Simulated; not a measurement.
# YbP (Fm-3m): phonon-mediated transition temperature

What Tc do the phonons of YbP (Fm-3m) give, and how does it depend on μ*? The cell shown first is a relaxed one, from steps not shown here.

Main program and level: unnamed code; DFT PBEsol, scalar-relativistic, plane waves, PAW.

Report form: the programs' logs are mostly left out.

### 1. The cell after earlier relaxation steps

The structure is cubic, space group Fm-3m (No. 225). The conventional cell has a = 5.516 Å, b = 5.516 Å, c = 5.516 Å, α = 90.00°, β = 90.00°, γ = 90.00°. Nearest to Yb lie 6 P at 2.76 Å. P has 6 Yb at 2.76 Å nearest. Farther neighbours are not listed.

### 2. Coupling and resistivity: q 2×2×2, k 8×8×8, scattering 12×12×12

The run that gives the couplings also evaluates McMillan's and Allen and Dynes's formulas and, where asked, the Eliashberg equations, over a range of μ*.

input.yaml reads:

```yaml
crystal:
  lattice:
    - [0.0, 2.7580056337, 2.7580056337]
    - [2.7580056337, 0.0, 2.7580056337]
    - [2.7580056337, 2.7580056337, 0.0]
  atoms:
    - { symbol: Yb, position: [0.5, 0.5, 0.5] }
    - { symbol: P, position: [0.0, 0.0, 0.0] }
kpoints:
  mp_grid: { grid: [8, 8, 8] }
hamiltonian:
  xc: pbesol
scf:
  occupations: { method: methfessel_paxton, width: 0.2 }
output:
  eigenvalues: true
phonons:
  method: dfpt
  qmesh: [2, 2, 2]
  temperatures: { t_max: 1000, t_step: 50 }
  qpath:
    path:
      - [[0.0, 0.0, 0.0], [0.5, 0.0, 0.5], [0.625, 0.25, 0.625]]
      - [[0.375, 0.375, 0.75], [0.0, 0.0, 0.0], [0.5, 0.5, 0.5], [0.5, 0.25, 0.75], [0.5, 0.0, 0.5]]
    npoints: 10
  electrical_resistivity:
    mesh: [12, 12, 12]
    temperatures: [20.0, 50.0, 80.0, 100.0, 150.0, 200.0, 273.0, 300.0, 400.0, 500.0, 600.0, 800.0]
  superconductivity: { mesh: [12, 12, 12] }
```

Started as:

```console
$ dft run input.yaml --threads 4 --pin off --max-ram 10240MiB --backend cpu --events-out ev --progress --plain --runs-dir out
```

The job ended after 1.9 min (4 threads of Arm Neoverse V1, shared host; peak memory 1.9 GiB; 6.7 min of CPU time).

Numbers from this step:

| Quantity | Value |
| --- | --- |
| volume per atom | 20.98 Å³ |
| metallic on mesh | yes |
| gap on the k-mesh | 0 eV |
| zero point energy | 0.06370 eV/cell |
| share of imaginary modes in the plain interpolation between solved wavevectors | 0 |
| highest frequency, solved or plainly interpolated | 268.8 cm⁻¹ |
| Debye temperature (second moment) | 350 K |
| resistivity at 300 K | 9.647 μΩ cm |
| coupling constant λ | 0.1447 |
| density of states at the Fermi level | 1.61 states/eV a spin and cell |
| log mean phonon energy ħω_log | 20.28 meV |
| transport coupling constant λ_tr | 0.1713, 0.1713, 0.1713 (xx, yy, zz) |
| Drude plasma energy | 4.22, 4.22, 4.22 eV (xx, yy, zz) |
| resistivity times mean free path | 8.605, 8.605, 8.605 × 10⁻¹⁶ Ω m² (xx, yy, zz) |
| second-moment phonon energy ħω₂ | 24.98 meV |
| coupling λ by branch | 0.0216, 0.0184, 0.0165, 0.038, 0.0281, 0.0221 (branches by rank of frequency) |

An empty cell: under 1 mK by a formula, or no transition down to the floor of the Eliashberg search. Transition temperatures:

| μ* | McMillan Tc (K) | Allen–Dynes Tc (K) |
| --- | --- | --- |
| 0.08 | - | - |
| 0.1 | - | - |
| 0.12 | - | - |
| 0.13 | - | - |
| 0.14 | - | - |
| 0.16 | - | - |
| 0.2 | - | - |

### 3. Electron–phonon run: q 3×3×3, k 9×9×9, scattering 12×12×12

The next rung changes the q mesh, which sets the reach of the force constants and couplings; the k mesh of the density and its response.

input.yaml, as its differences from that of step 2:

```diff
@@ -9,3 +9,3 @@
 kpoints:
-  mp_grid: { grid: [8, 8, 8] }
+  mp_grid: { grid: [9, 9, 9] }
 hamiltonian:
@@ -18,3 +18,3 @@
   method: dfpt
-  qmesh: [2, 2, 2]
+  qmesh: [3, 3, 3]
   temperatures: { t_max: 1000, t_step: 50 }
```

Run time: 3.9 min. Hardware: 4 threads; peak memory 3 GiB; 15 min of CPU time.

This step gave:

```
zero point energy                                 : 0.06334 eV/cell
highest frequency, solved or plainly interpolated : 269.9 cm⁻¹
Debye temperature (second moment)                 : 348 K
resistivity at 300 K                              : 9.587 μΩ cm
coupling constant λ                               : 0.1446
log mean phonon energy ħω_log                     : 20.32 meV
transport coupling constant λ_tr                  : 0.1708, 0.1708, 0.1708 (xx, yy, zz)
second-moment phonon energy ħω₂                   : 24.91 meV
coupling λ by branch                              : 0.0218, 0.018, 0.0151, 0.0395, 0.0287, 0.0216 (branches by rank of frequency)
```

An empty cell: under 1 mK by a formula, or no transition down to the floor of the Eliashberg search. Transition temperatures:

| μ* | McMillan Tc (K) | Allen–Dynes Tc (K) |
| --- | --- | --- |
| 0.08 | - | - |
| 0.1 | - | - |
| 0.12 | - | - |
| 0.13 | - | - |
| 0.14 | - | - |
| 0.16 | - | - |
| 0.2 | - | - |

The value for the log mean phonon energy ħω_log stays at 20.3 meV, as in step 2 (changed since: k-mesh 9×9×9 and q mesh 3×3×3).

### 4. Electron–phonon run: q 4×4×4, k 12×12×12, scattering 16×16×16

The next rung changes the q mesh, which sets the reach of the force constants and couplings; the k mesh of the density and its response; the scattering mesh, which samples the Fermi surface.

input.yaml, the sections that differ from step 3:

```yaml
kpoints:
  mp_grid: { grid: [12, 12, 12] }
phonons:
  method: dfpt
  qmesh: [4, 4, 4]
  temperatures: { t_max: 1000, t_step: 50 }
  qpath:
    path:
      - [[0.0, 0.0, 0.0], [0.5, 0.0, 0.5], [0.625, 0.25, 0.625]]
      - [[0.375, 0.375, 0.75], [0.0, 0.0, 0.0], [0.5, 0.5, 0.5], [0.5, 0.25, 0.75], [0.5, 0.0, 0.5]]
    npoints: 10
  electrical_resistivity:
    mesh: [16, 16, 16]
    temperatures: [20.0, 50.0, 80.0, 100.0, 150.0, 200.0, 273.0, 300.0, 400.0, 500.0, 600.0, 800.0]
  superconductivity: { mesh: [16, 16, 16] }
# crystal, hamiltonian, scf, output: as in step 3
```

The job ended after 16 min (4 threads; peak memory 6.6 GiB).

Numbers from this step:

```yaml
zero_point_energy: 0.06319 eV/cell
highest_frequency_solved_or_plainly_interpolated: 269 cm⁻¹
debye_temperature_second_moment: 347 K
resistivity_at_300_k: 9.549 μΩ cm
coupling_constant_lambda: 0.1499
density_of_states_at_the_fermi_level: 1.607 states/eV a spin and cell
log_mean_phonon_energy_omega_log: 19.9 meV
transport_coupling_constant_lambda_tr: 0.1763, 0.1763, 0.1763 (xx, yy, zz)
drude_plasma_energy: 4.249, 4.249, 4.249 eV (xx, yy, zz)
resistivity_times_mean_free_path: 8.49, 8.49, 8.49 × 10⁻¹⁶ Ω m² (xx, yy, zz)
second_moment_phonon_energy_omega: 24.74 meV
coupling_lambda_by_branch: 0.0232, 0.0186, 0.015, 0.0424, 0.029, 0.0217 (branches by rank of frequency)
```

An empty cell: under 1 mK by a formula, or no transition down to the floor of the Eliashberg search. Transition temperatures:

| μ* | McMillan Tc (K) | Allen–Dynes Tc (K) |
| --- | --- | --- |
| 0.08 | - | - |
| 0.1 | - | - |
| 0.12 | - | - |
| 0.13 | - | - |
| 0.14 | - | - |
| 0.16 | - | - |
| 0.2 | - | - |

The Eliashberg function α²F has structure finer than the step of the table below, so its rows give means over 1 meV, whole bins alone (the curve runs from 0.13 to 33.2 meV). Peaks (meV: height): α²F 31.1: 0.662; α²F tr 28.8: 0.430, 31.1: 0.820.

The Eliashberg function α²F by phonon energy; means over each step:

| phonon energy (meV) | α²F | α²F tr |
| --- | --- | --- |
| 1 | 2.6e-5 | 0 |
| 2 | 6.8e-4 | 1.3e-4 |
| 3 | 0.00167 | 6.4e-4 |
| 4 | 0.00259 | 0.00144 |
| 5 | 0.00352 | 0.00248 |
| 6 | 0.00452 | 0.00354 |
| 7 | 0.00601 | 0.00493 |
| 8 | 0.00947 | 0.00761 |
| 9 | 0.0235 | 0.0192 |
| 10 | 0.0385 | 0.0352 |
| 11 | 0.0439 | 0.0472 |
| 12 | 0.0513 | 0.0617 |
| 13 | 0.0397 | 0.0482 |
| 14 | 0.0354 | 0.0424 |
| 15 | 0.0389 | 0.0547 |
| 16 | 0.00757 | 0.0130 |
| 17 | 5.8e-5 | 1.1e-4 |
| 18 | 0 | 0 |
| 19 | 0 | 0 |
| 20 | 0 | 0 |
| 21 | 0 | 0 |
| 22 | 0 | 0 |
| 23 | 0 | 0 |
| 24 | 0 | 0 |
| 25 | 0 | 0 |
| 26 | 0 | 0 |
| 27 | 0.0108 | 0.0159 |
| 28 | 0.181 | 0.258 |
| 29 | 0.268 | 0.375 |
| 30 | 0.278 | 0.349 |
| 31 | 0.463 | 0.526 |
| 32 | 0.170 | 0.204 |

The Eliashberg function α²F has structure finer than the step of the table below, so its rows give means over 1 meV, whole bins alone (the curve runs from 0.13 to 33.2 meV). Peaks (meV: height): α²F 31.1: 0.662; Yb 12.1: 0.0597, 12.9: 0.0516, 14.7: 0.0515, 31.1: 0.062; P 31.1: 0.600.

Table of Eliashberg function α²F by phonon energy; means over each step:

| phonon energy (meV) | α²F | Yb | P |
| --- | --- | --- | --- |
| 1 | 2.6e-5 | 2.3e-5 | 0 |
| 2 | 6.8e-4 | 5.9e-4 | 1.1e-4 |
| 3 | 0.00167 | 0.00139 | 2.4e-4 |
| 4 | 0.00259 | 0.00221 | 3.7e-4 |
| 5 | 0.00352 | 0.00301 | 5.3e-4 |
| 6 | 0.00452 | 0.00386 | 6.2e-4 |
| 7 | 0.00601 | 0.00521 | 8.0e-4 |
| 8 | 0.00947 | 0.00832 | 0.00118 |
| 9 | 0.0235 | 0.0208 | 0.00271 |
| 10 | 0.0385 | 0.0345 | 0.00403 |
| 11 | 0.0439 | 0.0400 | 0.00386 |
| 12 | 0.0513 | 0.0480 | 0.00330 |
| 13 | 0.0397 | 0.0382 | 0.00153 |
| 14 | 0.0354 | 0.0342 | 0.00112 |
| 15 | 0.0389 | 0.0382 | 7.4e-4 |
| 16 | 0.00757 | 0.00745 | 1.2e-4 |
| 17 | 5.8e-5 | 5.8e-5 | 0 |
| 18 | 0 | 0 | 0 |
| 19 | 0 | 0 | 0 |
| 20 | 0 | 0 | 0 |
| 21 | 0 | 0 | 0 |
| 22 | 0 | 0 | 0 |
| 23 | 0 | 0 | 0 |
| 24 | 0 | 0 | 0 |
| 25 | 0 | 0 | 0 |
| 26 | 0 | 0 | 0 |
| 27 | 0.0108 | 6.2e-5 | 0.0107 |
| 28 | 0.181 | 0.00275 | 0.178 |
| 29 | 0.268 | 0.0110 | 0.257 |
| 30 | 0.278 | 0.0177 | 0.260 |
| 31 | 0.463 | 0.0424 | 0.421 |
| 32 | 0.170 | 0.0141 | 0.156 |

### 5. Summary of results

```
meshes                        : q 4×4×4, k 12×12×12, scattering 16×16×16
coupling constant λ           : 0.150
log mean phonon energy ħω_log : 19.9 meV
```

What this shows: In the last run (PBEsol, q 4×4×4, k 12×12×12, scattering 16×16×16), with λ = 0.15 and ħω_log = 19.9 meV, Tc at μ* = 0.13 is under 1 mK by the formulas. In that run Allen and Dynes's formula gives no transition above 0.05 K at μ* = 0.10 or more. By the run's own test λ is not converged in the fine mesh: it moves by 24 % between the two finest. The run's transport test calls it not converged in the mesh; ρ(300 K) moves by 4 % in the component that moves most. Over the runs, λ takes the values 0.145, 0.145 and 0.150, in the order shown. In this family the pairing and the mass enhancement may come from spin or valence fluctuations and not from phonons. μ* is a typed number, phonons are harmonic, and spin fluctuations are left out; with λ this near or under μ*(1 + 0.62 λ), the formulas give Tc only to its order of magnitude, or none.

[Logs are printed without paths, hosts, clocks, repeated set-up lines and the standing remarks that a program may print on its own settings, such as how far it seeks lower states.]

[Hosts, paths, dates, database ids (printed as entryN), source tags and the programs' standing remarks are cut or masked in the printed files.]
